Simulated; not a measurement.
# VSe2 (P-3m1): electron–phonon coupling and resistivity

Question: is the lattice of VSe2 (P-3m1) stable, and if so, what are its coupling constant and resistivity?

Program: an electronic-structure code. Level of theory: DFT PBEsol, scalar-relativistic, plane waves, PAW; PAW set soft_1. Results are calculated unless marked as measured.

**Measured values to reproduce.**

“Evolution of the Fermi Surface of 1T-VSe2 across a Structural Phase Transition” (2024, pmc:11433139) reports for VSe2, 1T, by synchrotron X-ray diffraction (commercial single crystal grown by floating zone, 300 K): lattice constant a (in-plane lattice constant a (unit symbol missing in text, angstrom …) 3.354 Å [length unit not printed (angstrom implied); XRD temperature not stated in passage …]; lattice constant c (out-of-plane lattice constant c (unit symbol missing in text …) 6.097 Å [length unit not printed (angstrom implied); XRD temperature not stated in passage …].

“Two Phonon Interactions and Charge Density Wave in Single Crystalline VSe2 Probed by Raman Spectroscopy” (2019, arxiv:1912.05802) reports for VSe2, 1T trigonal, by micro-Raman, 532 nm (single crystal grown by chemical vapour transport, 300 K): Raman mode (A1g, undistorted phase) about 206 cm⁻¹ [slight V self-intercalation].

“Signatures of the Kondo effect in VSe2” (2017, pmc:5591204) reports for VSe2, by relaxation calorimetry (several co-aligned crystals with interlayer V ions; possible Kondo enhancement): Sommerfeld coefficient γ (from high-temperature part of zero-field C/T versus T^2 below 10 K) 28.3 ± 0.2 mJ/(mol K²).

Report form: the programs' logs are mostly left out.

### 1. The starting structure

It takes space group P-3m1 (No. 164, trigonal). The conventional cell has a = 3.355 Å, b = 3.355 Å, c = 6.134 Å, α = 90.00°, β = 90.00°, γ = 120.00°. Nearest to V lie 6 Se at 2.47 Å. Nearest to Se lie 3 V at 2.47 Å. Farther neighbours and most contacts between anions are not listed.

### 2. Relaxation

The structure is brought to rest under this functional.

Contents of input.yaml:

```yaml
crystal:
  lattice:
    - [3.355, 0.0, 0.0]
    - [-1.6775, 2.9055152297, 0.0]
    - [0.0, 0.0, 6.134]
  atoms:
    - { symbol: V, position: [0.0, 0.0, 0.0], spin: 0.59 }
    - { symbol: Se, position: [0.3333333333, 0.6666666667, 0.25] }
    - { symbol: Se, position: [0.6666666667, 0.3333333333, 0.75] }
kpoints:
  mp_grid: { grid: [12, 12, 6] }
hamiltonian:
  xc: pbesol
  pseudopotentials: { kind: paw, paw: { folder: soft_1 }, xc_functional: pbe }
scf:
  occupations: { method: gaussian, width: 0.1 }
output:
  forces: true
  stress: true
  eigenvalues: true
  populations: true
magnetization:
  spin_polarized: true
relax:
  adjacent_minimum: "off"
  f_tol: 0.005
  max_steps: 80
  cell: { stress_tol: 0.05 }
```

Launch:

```bash
$ dft run input.yaml --threads 16 --pin off --max-ram 92160MiB --backend cuda --events-out ev --progress --plain --runs-dir out --max-vram 78GiB
```

The job ended after 10 s (1 × NVIDIA GB200 with 16 threads of Arm Neoverse V2, shared host; peak memory 1.1 GiB; 51 s of CPU time).

Relaxation path:

```tsv
step	energy less that of the first step (eV)	largest force component (eV/Å)	pressure (GPa)	volume (Å³)
1	0.0000	0.1290	-1.82	59.79
2	0.0155	0.5442	0.66	54.32
3	-0.0313	0.0118	-0.37	57.54
4	-0.0320	0.0575	0.43	57.02
5	-0.0323	0.0005	0.01	57.22
6	-0.0315	0.0002	0.01	57.22
7	-0.0315	0.0010	0.00	57.26
8*	-0.0315	0.0010	0.00	57.26
```

Relaxation steps marked * repeat the geometry before them on a plane-wave basis chosen anew for their cell, so energy and pressure can jump there. The log counts 2 steps on a newly chosen plane-wave basis, not all of them marked here; energy and pressure can jump at such steps. Relaxation step 2 was tried and not accepted.

The run keeps the 12 symmetry operations that it works with, so distortions that break them were not tested.

```tsv
conventional cell, symmetrised	before	after	change
a (Å)	3.355	3.277	-2.3 %
b (Å)	3.355	3.277	-2.3 %
c (Å)	6.134	6.156	+0.4 %
volume (Å³/atom)	19.93	19.09	-4.2 %
```

The atoms that moved most (Å, as changes of fractional coordinates times the final cell):

```tsv
atom	dx	dy	dz	length
Se3	0.000	0.000	-0.031	0.031
Se2	0.000	0.000	0.031	0.031
```

The relaxed structure:

```xyz
3
Lattice="3.2772 0.0000 0.0000 -1.6386 2.8381 0.0000 0.0000 0.0000 6.1563" Properties=species:S:1:pos:R:3 pbc="T T T"
V     0.0000    0.0000    0.0000
Se    0.0000    1.8921    1.5697
Se    1.6386    0.9460    4.5867
```

This step gave:

* magnetization: 0.2803 μB
* absolute magnetization: 0.3482 μB
* site moments: 0.2569, -0.009699, -0.009699 μB
* pressure: 2.90e-4 GPa
* volume per atom: 19.09 Å³/atom
* metallic on mesh: yes
* gap on the k-mesh: 0 eV

The largest force is now 0.0010 eV/Å and the largest stress component 0.014 GPa.

### 3. Tight relaxation

Phonons are second derivatives about the minimum, so the remaining forces must be small: the thresholds are tightened.

input.yaml, the sections that differ from step 2:

```yaml
crystal:
  lattice:
    - [3.2771610203, 0.0, 0.0]
    - [-1.6385805102, 2.8381046959, 0.0]
    - [0.0, 0.0, 6.1563292496]
  atoms:
    - { symbol: V, position: [0.0, 0.0, 0.0], spin: 0.28 }
    - { symbol: Se, position: [0.3333333333, 0.6666666667, 0.2549677479] }
    - { symbol: Se, position: [0.6666666667, 0.3333333333, 0.7450322521] }
kpoints:
  mp_grid: { grid: [9, 9, 5] }
scf:
  occupations: { method: gaussian, width: 0.15 }
relax:
  adjacent_minimum: "off"
  f_tol: 0.001
  max_steps: 60
  cell: { stress_tol: 0.01 }
# hamiltonian, output, magnetization: as in step 2
```

Run time: 5.6 s. Hardware: 1 × NVIDIA GB200 with 16 threads; peak memory 1.1 GiB.

Relaxation path:

```tsv
step	energy less that of the first step (eV)	largest force component (eV/Å)	pressure (GPa)	volume (Å³)
1	0.0000	0.0030	-0.13	57.26
2	-0.0001	0.0245	0.05	56.93
3	-0.0001	0.0017	-0.01	57.10
4	-0.0001	0.0006	0.00	57.09
5	-0.0001	0.0005	0.00	57.09
```

The log counts 1 steps on a newly chosen plane-wave basis, not all of them marked here; energy and pressure can jump at such steps. Relaxation step 2 was tried and not accepted.

```tsv
conventional cell, symmetrised	before	after	change
a (Å)	3.277	3.274	-0.1 %
b (Å)	3.277	3.274	-0.1 %
c (Å)	6.156	6.149	-0.1 %
volume (Å³/atom)	19.09	19.03	-0.3 %
```

Final coordinates:

```xyz
3
Lattice="3.2742 0.0000 0.0000 -1.6371 2.8355 0.0000 0.0000 0.0000 6.1494" Properties=species:S:1:pos:R:3 pbc="T T T"
V     0.0000    0.0000    0.0000
Se    0.0000    1.8904    1.5707
Se    1.6371    0.9452    4.5787
```

This step gave:

```yaml
pressure: -0.003440 GPa
volume_per_atom: 19.03 Å³/atom
```

The largest force is now 5.4e-4 eV/Å and the largest stress component 0.0037 GPa, small enough for phonons.

### 4. Resistivity: q 3×3×1, k 9×9×4, scattering 12×12×8

Phonons, couplings and the Boltzmann equation in one run.

Contents of input.yaml:

```yaml
crystal:
  lattice:
    - [3.2741981643, 0.0, 0.0]
    - [-1.6370990822, 2.8355387873, 0.0]
    - [0.0, 0.0, 6.1494152209]
  atoms:
    - { symbol: V, position: [0.0, 0.0, 0.0] }
    - { symbol: Se, position: [0.3333333333, 0.6666666667, 0.2554253154] }
    - { symbol: Se, position: [0.6666666667, 0.3333333333, 0.7445746846] }
kpoints:
  mp_grid: { grid: [9, 9, 4] }
hamiltonian:
  xc: pbesol
  pseudopotentials: { kind: paw, paw: { folder: soft_1 }, xc_functional: pbe }
scf:
  occupations: { method: methfessel_paxton, width: 0.2 }
output:
  eigenvalues: true
phonons:
  method: dfpt
  qmesh: [3, 3, 1]
  temperatures: { t_max: 1000, t_step: 50 }
  qpath:
    path:
      - [[0.0, 0.0, 0.0], [0.5, 0.0, 0.0], [0.33333333, 0.33333333, 0.0], [0.0, 0.0, 0.0], [0.0, 0.0, 0.5], [0.5, 0.0, 0.5], [0.33333333, 0.33333333, 0.5], [0.0, 0.0, 0.5]]
      - [[0.5, 0.0, 0.5], [0.5, 0.0, 0.0]]
    npoints: 6
  electrical_resistivity:
    mesh: [12, 12, 8]
    temperatures: [20.0, 50.0, 80.0, 100.0, 150.0, 200.0, 273.0, 300.0, 400.0, 500.0, 600.0, 800.0]
  superconductivity: { mesh: [12, 12, 8] }
```

It took 18 s on 1 × NVIDIA GB200 with 16 threads; peak memory 1.8 GiB; 2.5 min of CPU time.

This step gave:

```
zero-point energy                                                              : 0.09552 eV/cell
share of imaginary modes in the plain interpolation between solved wavevectors : 0
highest frequency, solved or plainly interpolated                              : 372 cm⁻¹
Debye temperature (second moment)                                              : 346 K
resistivity at 300 K                                                           : 152.5 μΩ cm, mean of the axes
coupling constant λ                                                            : 1.31
density of states at the Fermi level                                           : 1.256 states/eV a spin and cell
log mean phonon energy ħω_log                                                  : 9.345 meV
transport coupling constant λ_tr                                               : 2.032, 2.032, 1.26 (xx, yy, zz)
Drude plasma energy                                                            : 4.186, 4.186, 2.341 eV (xx, yy, zz)
resistivity times mean free path                                               : 10.62, 10.62, 26.66 × 10⁻¹⁶ Ω m² (xx, yy, zz)
second-moment phonon energy ħω₂                                                : 14.73 meV
```

Some points of the scattering mesh along the symmetry lines, up to three branches each (those of largest λ), at most 39 rows; the frequencies are those of the scattering step, which can differ from the solved and plainly interpolated ones; single rows converge slowly. Mode couplings:

```tsv
q1	q2	q3	branch	ħω (meV)	λ_q	half width (meV)
0.4167	0.1667	0	1	10.16	0.0922	0.0376
0.4167	0.1667	0	3	15.7	0.183	0.178
0.4167	0.1667	0	4	21.03	0.0937	0.164
0	0	0.125	1	3.07	0.0347	0.00129
0	0	0.125	2	3.07	0.0347	0.00129
0	0	0.125	4	17.88	0.0267	0.0337
0.3333	0	0.5	1	5.25	2.7	0.293
0.3333	0	0.5	2	13	0.182	0.122
0.3333	0	0.5	6	22.38	0.14	0.276
0.1667	0.1667	0.5	1	9.71	0.722	0.269
0.1667	0.1667	0.5	2	11.27	0.254	0.127
0.1667	0.1667	0.5	7	24.89	0.109	0.267
0.5	0	0	1	2.58	1.57	0.0413
0.5	0	0	4	19.39	0.165	0.244
0.5	0	0	9	36.71	0.0958	0.509
```

By its own test the run is not converged in the mesh. λ = 1.31 and 152 μΩ cm at 300 K. The run's own test puts 140 % between its two finest meshes on the component of the resistivity at 300 K that moves most, so it is not converged. By the run's own test λ moves by 20 % between its two finest scattering meshes.

### 5. Coupling and resistivity: q 3×3×2, k 9×9×4, scattering 18×18×8

The next rung changes the q mesh, which sets the reach of the force constants and couplings; the scattering mesh, which samples the Fermi surface.

input.yaml: that of step 4 with these lines changed.

```diff
@@ -20,3 +20,3 @@
   method: dfpt
-  qmesh: [3, 3, 1]
+  qmesh: [3, 3, 2]
   temperatures: { t_max: 1000, t_step: 50 }
@@ -28,4 +28,4 @@
   electrical_resistivity:
-    mesh: [12, 12, 8]
+    mesh: [18, 18, 8]
     temperatures: [20.0, 50.0, 80.0, 100.0, 150.0, 200.0, 273.0, 300.0, 400.0, 500.0, 600.0, 800.0]
-  superconductivity: { mesh: [12, 12, 8] }
+  superconductivity: { mesh: [18, 18, 8] }
```

Run time: 31 s. Hardware: 1 × NVIDIA GB200 with 16 threads; peak memory 2.7 GiB; 4.6 min of CPU time.

This step gave:

| Property | Result |
| --- | --- |
| zero-point energy | 0.09498 eV/cell |
| highest frequency, solved or plainly interpolated | 366.6 cm⁻¹ |
| Debye temperature (second moment) | 345 K |
| resistivity at 300 K | 141 μΩ cm, mean of the axes |
| coupling constant λ | 1.07 |
| density of states at the Fermi level | 1.19 states/eV a spin and cell |
| log mean phonon energy ħω_log | 11.62 meV |
| transport coupling constant λ_tr | 1.706, 1.706, 1.074 (xx, yy, zz) |
| Drude plasma energy | 3.988, 3.988, 2.356 eV (xx, yy, zz) |
| resistivity times mean free path | 11.28, 11.28, 26.52 × 10⁻¹⁶ Ω m² (xx, yy, zz) |
| second-moment phonon energy ħω₂ | 15.93 meV |

The self-energy step met imaginary modes, so this run fell back to plain Fourier phonons and is not comparable with runs that kept it. By its own test the run is not converged in the mesh. λ = 1.07 and 141 μΩ cm at 300 K, against 1.31 and 152 in the run with q 3×3×1, k 9×9×4, scattering 12×12×8 (-18.3 % and -7.5 %). The run's own test puts 11 % between its two finest meshes on the component of the resistivity at 300 K that moves most, more than that change.

### 6. Coupling and resistivity: q 6×6×2, k 12×12×6, scattering 24×24×8

The next rung changes the q mesh, which sets the reach of the force constants and couplings; the k mesh of the density and its response; the scattering mesh, which samples the Fermi surface.

input.yaml: that of step 5 with these lines changed.

```diff
@@ -10,3 +10,3 @@
 kpoints:
-  mp_grid: { grid: [9, 9, 4] }
+  mp_grid: { grid: [12, 12, 6] }
 hamiltonian:
@@ -20,3 +20,3 @@
   method: dfpt
-  qmesh: [3, 3, 2]
+  qmesh: [6, 6, 2]
   temperatures: { t_max: 1000, t_step: 50 }
@@ -28,4 +28,4 @@
   electrical_resistivity:
-    mesh: [18, 18, 8]
+    mesh: [24, 24, 8]
     temperatures: [20.0, 50.0, 80.0, 100.0, 150.0, 200.0, 273.0, 300.0, 400.0, 500.0, 600.0, 800.0]
-  superconductivity: { mesh: [18, 18, 8] }
+  superconductivity: { mesh: [24, 24, 8] }
```

Elapsed: 2 min, on 1 × NVIDIA GB200 with 16 threads; peak memory 9.1 GiB.

Numbers from this step:

| Quantity | Value |
| --- | --- |
| zero-point energy | 0.09525 eV/cell |
| highest frequency, solved or plainly interpolated | 364.6 cm⁻¹ |
| resistivity at 300 K | 174.3 μΩ cm, mean of the axes |
| coupling constant λ | 1.323 |
| density of states at the Fermi level | 1.191 states/eV a spin and cell |
| log mean phonon energy ħω_log | 9.652 meV |
| transport coupling constant λ_tr | 2.381, 2.381, 1.382 (xx, yy, zz) |
| Drude plasma energy | 4.002, 4.002, 2.359 eV (xx, yy, zz) |
| resistivity times mean free path | 11.27, 11.27, 26.36 × 10⁻¹⁶ Ω m² (xx, yy, zz) |
| second-moment phonon energy ħω₂ | 14.06 meV |

The self-energy step met imaginary modes, so this run fell back to plain Fourier phonons and is not comparable with runs that kept it. By its own test the run is not converged in the mesh. λ = 1.32 and 174 μΩ cm at 300 K, against 1.07 and 141 in the run with q 3×3×2, k 9×9×4, scattering 18×18×8 (+23.6 % and +23.6 %). N(E_F) moves by +0.1 % and the coupling-weighted phonon energy by -11.8 %; λ goes as N/ω², which would give +28.5 % if the matrix elements stayed. The run's own test puts 21 % between its two finest meshes on the component of the resistivity at 300 K that moves most.

### 7. Electron–phonon run: q 6×6×2, k 18×18×8, scattering 30×30×12

The next rung changes the k mesh of the density and its response; the scattering mesh, which samples the Fermi surface.

input.yaml: that of step 6 with these lines changed.

```diff
@@ -10,3 +10,3 @@
 kpoints:
-  mp_grid: { grid: [12, 12, 6] }
+  mp_grid: { grid: [18, 18, 8] }
 hamiltonian:
@@ -28,4 +28,4 @@
   electrical_resistivity:
-    mesh: [24, 24, 8]
+    mesh: [30, 30, 12]
     temperatures: [20.0, 50.0, 80.0, 100.0, 150.0, 200.0, 273.0, 300.0, 400.0, 500.0, 600.0, 800.0]
-  superconductivity: { mesh: [24, 24, 8] }
+  superconductivity: { mesh: [30, 30, 12] }
```

Elapsed: 3 min, on 1 × NVIDIA GB200 with 16 threads; peak memory 8.9 GiB; 22 min of CPU time.

Numbers from this step:

* zero-point energy: 0.09578 eV/cell
* highest frequency, solved or plainly interpolated: 364 cm⁻¹
* Debye temperature (second moment): 346 K
* resistivity at 300 K: 151.9 μΩ cm, mean of the axes
* coupling constant λ: 1.158
* density of states at the Fermi level: 1.187 states/eV a spin and cell
* log mean phonon energy ħω_log: 10.78 meV
* transport coupling constant λ_tr: 2.023, 2.023, 1.194 (xx, yy, zz)
* Drude plasma energy: 3.982, 3.982, 2.392 eV (xx, yy, zz)
* resistivity times mean free path: 11.28, 11.28, 26.28 × 10⁻¹⁶ Ω m² (xx, yy, zz)
* second-moment phonon energy ħω₂: 15.01 meV

(Part 1 of 2 ends here.)

[Logs are printed without paths, hosts, clocks, repeated set-up lines and the standing remarks that a program may print on its own settings, such as how far it seeks lower states.]

[Hosts, paths, dates, database ids (printed as entryN), source tags and the programs' standing remarks are cut or masked in the printed files.]
